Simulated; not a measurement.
# The (111) face of fcc Rh (9-atom slab): surface electronic structure, part 3 of 3

How far below the vacuum do the levels of the (111) face of fcc Rh (9-atom slab) lie, and where along the normal do they sit?

DFT, PBEsol, plane-wave PAW, default files, scalar-relativistic.

So far, work function, upper face (eV): step 3 (relaxing the atoms) 5.30.

## Step 4: Bands by layer (continued)

Regions along c: top from 20.7 to 27.9 Å, middle from 12.1 to 18.5 Å.

States with weight above 0.08 nearest the zero at K of the zone, within the window kept, -8.0 to 0.2 eV (levels that the program groups as degenerate share a row):

```tsv
E (eV)	weight, total	weight, top	weight, middle
-2.46	1.00	0.50	0.00
-2.45	2.00	0.97	0.04
-1.42	2.00	0.32	0.72
-1.40	1.00	0.01	0.53
-1.33	2.00	0.23	1.18
-1.30	1.00	0.02	0.49
-1.00	2.00	0.91	0.11
-0.09	2.00	0.69	0.46
0.06	1.00	0.19	0.55
0.16	2.00	0.36	0.47
```

States with weight above 0.08 nearest the zero at Γ of the zone, within the window kept, -8.0 to 0.2 eV (levels that the program groups as degenerate share a row):

```tsv
E (eV)	weight, total	weight, top	weight, middle
-2.30	1.00	0.29	0.26
-1.36	1.00	0.24	0.25
-1.09	2.00	0.21	0.59
-1.08	2.00	0.47	0.81
-1.03	2.00	0.13	1.09
-0.95	2.00	0.69	0.58
-0.67	2.00	0.48	0.45
-0.30	1.00	0.20	0.45
-0.28	2.00	0.40	0.68
0.12	2.00	0.57	0.85
```

The largest force component on a free atom is 0.028 eV/Å, so the atoms are at rest for these settings too. At the Fermi level the DOS is 12.82 states/eV a cell, and on the broadened curves Rh 4d holds 94 % of the total there.

## Step 5: Other settings: basis.ecutwfc = "700 eV"

This step: DFT, PBEsol, plane-wave PAW, default files, scalar-relativistic; changed: basis.ecutwfc = "700 eV".

Some settings are changed to see whether the read-outs move.

Input file input.yaml:

```yaml
crystal:
  lattice:
    - [2.6839652093, 0.0, 0.0]
    - [1.3419826047, 2.3243820541, 0.0]
    - [0.0, 0.0, 30.5315873341]
  atoms:
    - { symbol: Rh, position: [0.0, 0.0, 0.7839778795] }
    - { symbol: Rh, position: [0.3333333333, 0.3333333333, 0.7141434229] }
    - { symbol: Rh, position: [0.6666666667, 0.6666666667, 0.6432930769] }
    - { symbol: Rh, position: [0.0, 0.0, 0.571776432] }
    - { symbol: Rh, position: [0.3333333333, 0.3333333333, 0.5] }
    - { symbol: Rh, position: [0.6666666667, 0.6666666667, 0.428223568] }
    - { symbol: Rh, position: [0.0, 0.0, 0.3567069231] }
    - { symbol: Rh, position: [0.3333333333, 0.3333333333, 0.2858565771] }
    - { symbol: Rh, position: [0.6666666667, 0.6666666667, 0.2160221205] }
kpoints:
  mp_grid: { grid: [18, 18, 1] }
scf:
  occupations: { method: fermi_dirac, width: 0.05 }
  n_extra_bands: 9
hamiltonian:
  xc: pbesol
  pseudopotentials: { kind: paw }
output:
  forces: true
  write_potential: true
  volumetric_format: []
  dos:
    projected: true
    de: 0.05
    e_range: [-30, 12]
    method: { smearing: { sigma: 0.15, scheme: gaussian } }
basis:
  ecutwfc: "700 eV"
```

Launch:

```
dft run input.yaml --threads 4 --pin off --max-ram 12288MiB --backend cpu --events-out ev --progress --plain --runs-dir out
```

Numbers of over 12 decimals in the logs are rounded to 6 here.

The program printed:

```text
[...]
Crystal: 9 atoms, lattice volume = 190.473 Å³
Basis set: ecut = 700 eV, 7937 PW (Γ), exchange–correlation on 48×48×540 points (8 copies of the dense FFT grid, shifted against one another)
Bands: 86, of which v1, the nominal top of the filled ones, is band 77 counted from 1 (76 counted from 0)
Symmetry: 12 space group operations
[...]
k-points: 37 of 324
[...]
SCF iter   1: F=—  HF=-57046.901709 eV  |F-HF|=—  |Δ(HF+E_count)|=         —  Δρ=1.08e-2  dr2=1.59e0  ethr=1.77e-3  ⟨swp⟩=7.8  Hψ=14020  notcnv=0  defer=6
[...]
SCF iter   9: F=-57046.859218 eV  HF=-57046.859218 eV  |F-HF|=2.09e-8  |Δ(HF+E_count)|=   1.24e-7  Δρ=2.47e-6  dr2=2.56e-8  ethr=6.54e-11  ⟨swp⟩=13.9  Hψ=26634  notcnv=0
SCF 1 converged in 9 iterations: F = -57046.859218 eV  dr2 = 2.56e-8
[...]
SCF converged after 9 iterations
Free energy (F): -57046.859218 eV
[...]
Internal energy: -57046.753438 eV  (E = F + TS)
E sigma→0 (E₀):  -57046.806328 eV
Entropy (-TS):   -0.105780 eV (-11.753 meV/atom)
Fermi energy:    12.622427 eV
[...]
--- Forces (eV/Å), atoms counted from 1 ---
  atom   1  Rh    -0.00000000    -0.00000000     0.02215653
  atom   2  Rh     0.00000000     0.00000000    -0.02782560
  atom   3  Rh     0.00000000    -0.00000000     0.01822622
  atom   4  Rh     0.00000000    -0.00000000    -0.12463051
  atom   5  Rh     0.00000000     0.00000000     0.00000000
  atom   6  Rh    -0.00000000     0.00000000     0.12463051
  atom   7  Rh     0.00000000     0.00000000    -0.01822622
  atom   8  Rh    -0.00000000    -0.00000000     0.02782560
  atom   9  Rh     0.00000000     0.00000000    -0.02215653
  max |Σ_I F_I| component: 2.08e-17 eV/Å
--- Band table (eV; the first three rows and the last of 37) ---
  k-point 0: bands = [... 73 lower, 11.5421, 11.5964, 11.5964, 11.6745, 11.6745, 11.9495, 11.9495, 12.3254, ... 5 higher]
  k-point 1: bands = [... 73 lower, 11.4915, 11.6256, 11.6547, 11.6843, 11.7368, 11.8197, 11.9707, 12.1223, ... 5 higher]
  k-point 2: bands = [... 73 lower, 11.3304, 11.3596, 11.5499, 11.6304, 11.6906, 11.8175, 11.8192, 12.0204, ... 5 higher]
  k-point 36: bands = [... 73 lower, 12.5322, 12.6828, 12.7811, 12.7811, 12.8936, 12.9936, 12.9936, 13.0349, ... 5 higher]
```

The job ended after 21 s (4 threads of Arm Neoverse V2, shared host; peak memory 1.6 GiB).

This step gave:

- free energy: -57046.8592 eV
- energy at zero smearing: -57046.8063 eV
- DOS at the Fermi level: 12.81 states/eV/cell

Maxima picked by a test of local sharpness, so broad peaks and shoulders can be missing; peaks within 0.45 eV of a curve's cut are left out. Valence peaks, by row:

```tsv
photon energy (eV)	binding energy (eV)	height (% of the maximum within 13 eV)	main shell	its share (%)
21.2	5.1	68.74	Rh 4d	99.72
21.2	2.75	100	Rh 4d	99.78
21.2	1.25	76.16	Rh 4d	99.76
150	5.1	70.81	Rh 4d	91.99
150	2.75	100	Rh 4d	96.69
150	1.25	76.47	Rh 4d	96.47
1487	5.15	70.71	Rh 4d	97.18
1487	2.8	100	Rh 4d	98.8
1487	1.25	76	Rh 4d	98.83
8048	5.35	86.71	Rh 4d	67.78
8048	2.8	100	Rh 4d	86.35
8048	1.25	75.51	Rh 4d	86.88
```

Spectra as before, but with a recipe of its own (widths, and in some runs the light), which changes peak heights and what is resolved: Gaussian 0.15 eV, Lorentzian 0.1 eV plus 0.05 times the binding energy, linear light, analyser at 10°, emission 30° from the normal, Fermi edge at 77 K; some photon energies differ too.

Side by side:

```tsv
quantity	this run	base run	difference
work function, upper face (eV)	5.2812	5.2813	-1.0e-4
work function, lower face (eV)	5.2812	5.2813	-1.0e-4
DOS at the Fermi level (states/eV/cell)	12.813	12.815	-0.00230
```

The work function move by 0.00 eV at most against the base run, so this change doesn't matter for them.

## Step 6: Summary of results

| Quantity | Value |
| --- | --- |
| work function | 5.28 eV |
| Rh 4d centre of the filled part above −10 eV, from the plotted curve, layer 3 | -3.17 eV |
| Rh 4d centre of the filled part above −10 eV, from the plotted curve, middle | -3.11 eV |
| Rh 4d centre of the filled part above −10 eV, from the plotted curve, layer 1 | -2.58 eV |

In words: The Fermi level of the (111) face of fcc Rh (9-atom slab) lies 5.28 eV below the vacuum. Only the strongest levels a point were stored, too few to count surface states. At 21.2 eV the valence spectrum has its highest listed peaks within 9.35 eV at 0.8 eV (Rh 4d), 1.2 eV (Rh 4d), 2.8 eV (Rh 4d) and 5.0 eV (Rh 4d). At 1486.7 eV the valence spectrum has its highest listed peaks within 9.35 eV at 1.2 eV (Rh 4d), 2.8 eV (Rh 4d) and 5.1 eV (Rh 4d). The shell named is the one with most of the intensity, cross sections included, not always the one with most states there. Small or evenly spaced maxima in the DOS and spectra can be ripples of the k-mesh or the slab's few quantum-well levels.

[Logs are printed without paths, hosts, clocks, repeated set-up lines and the standing remarks that a program may print on its own settings, such as how far it seeks lower states.]

[Hosts, paths, dates, database ids (printed as entryN), source tags and the programs' standing remarks are cut or masked in the printed files.]

[Maps of the electrostatic potential energy from the program leave out the sawtooth potential of an applied field or a dipole correction, so their vacuum need not be flat; work functions include it.]
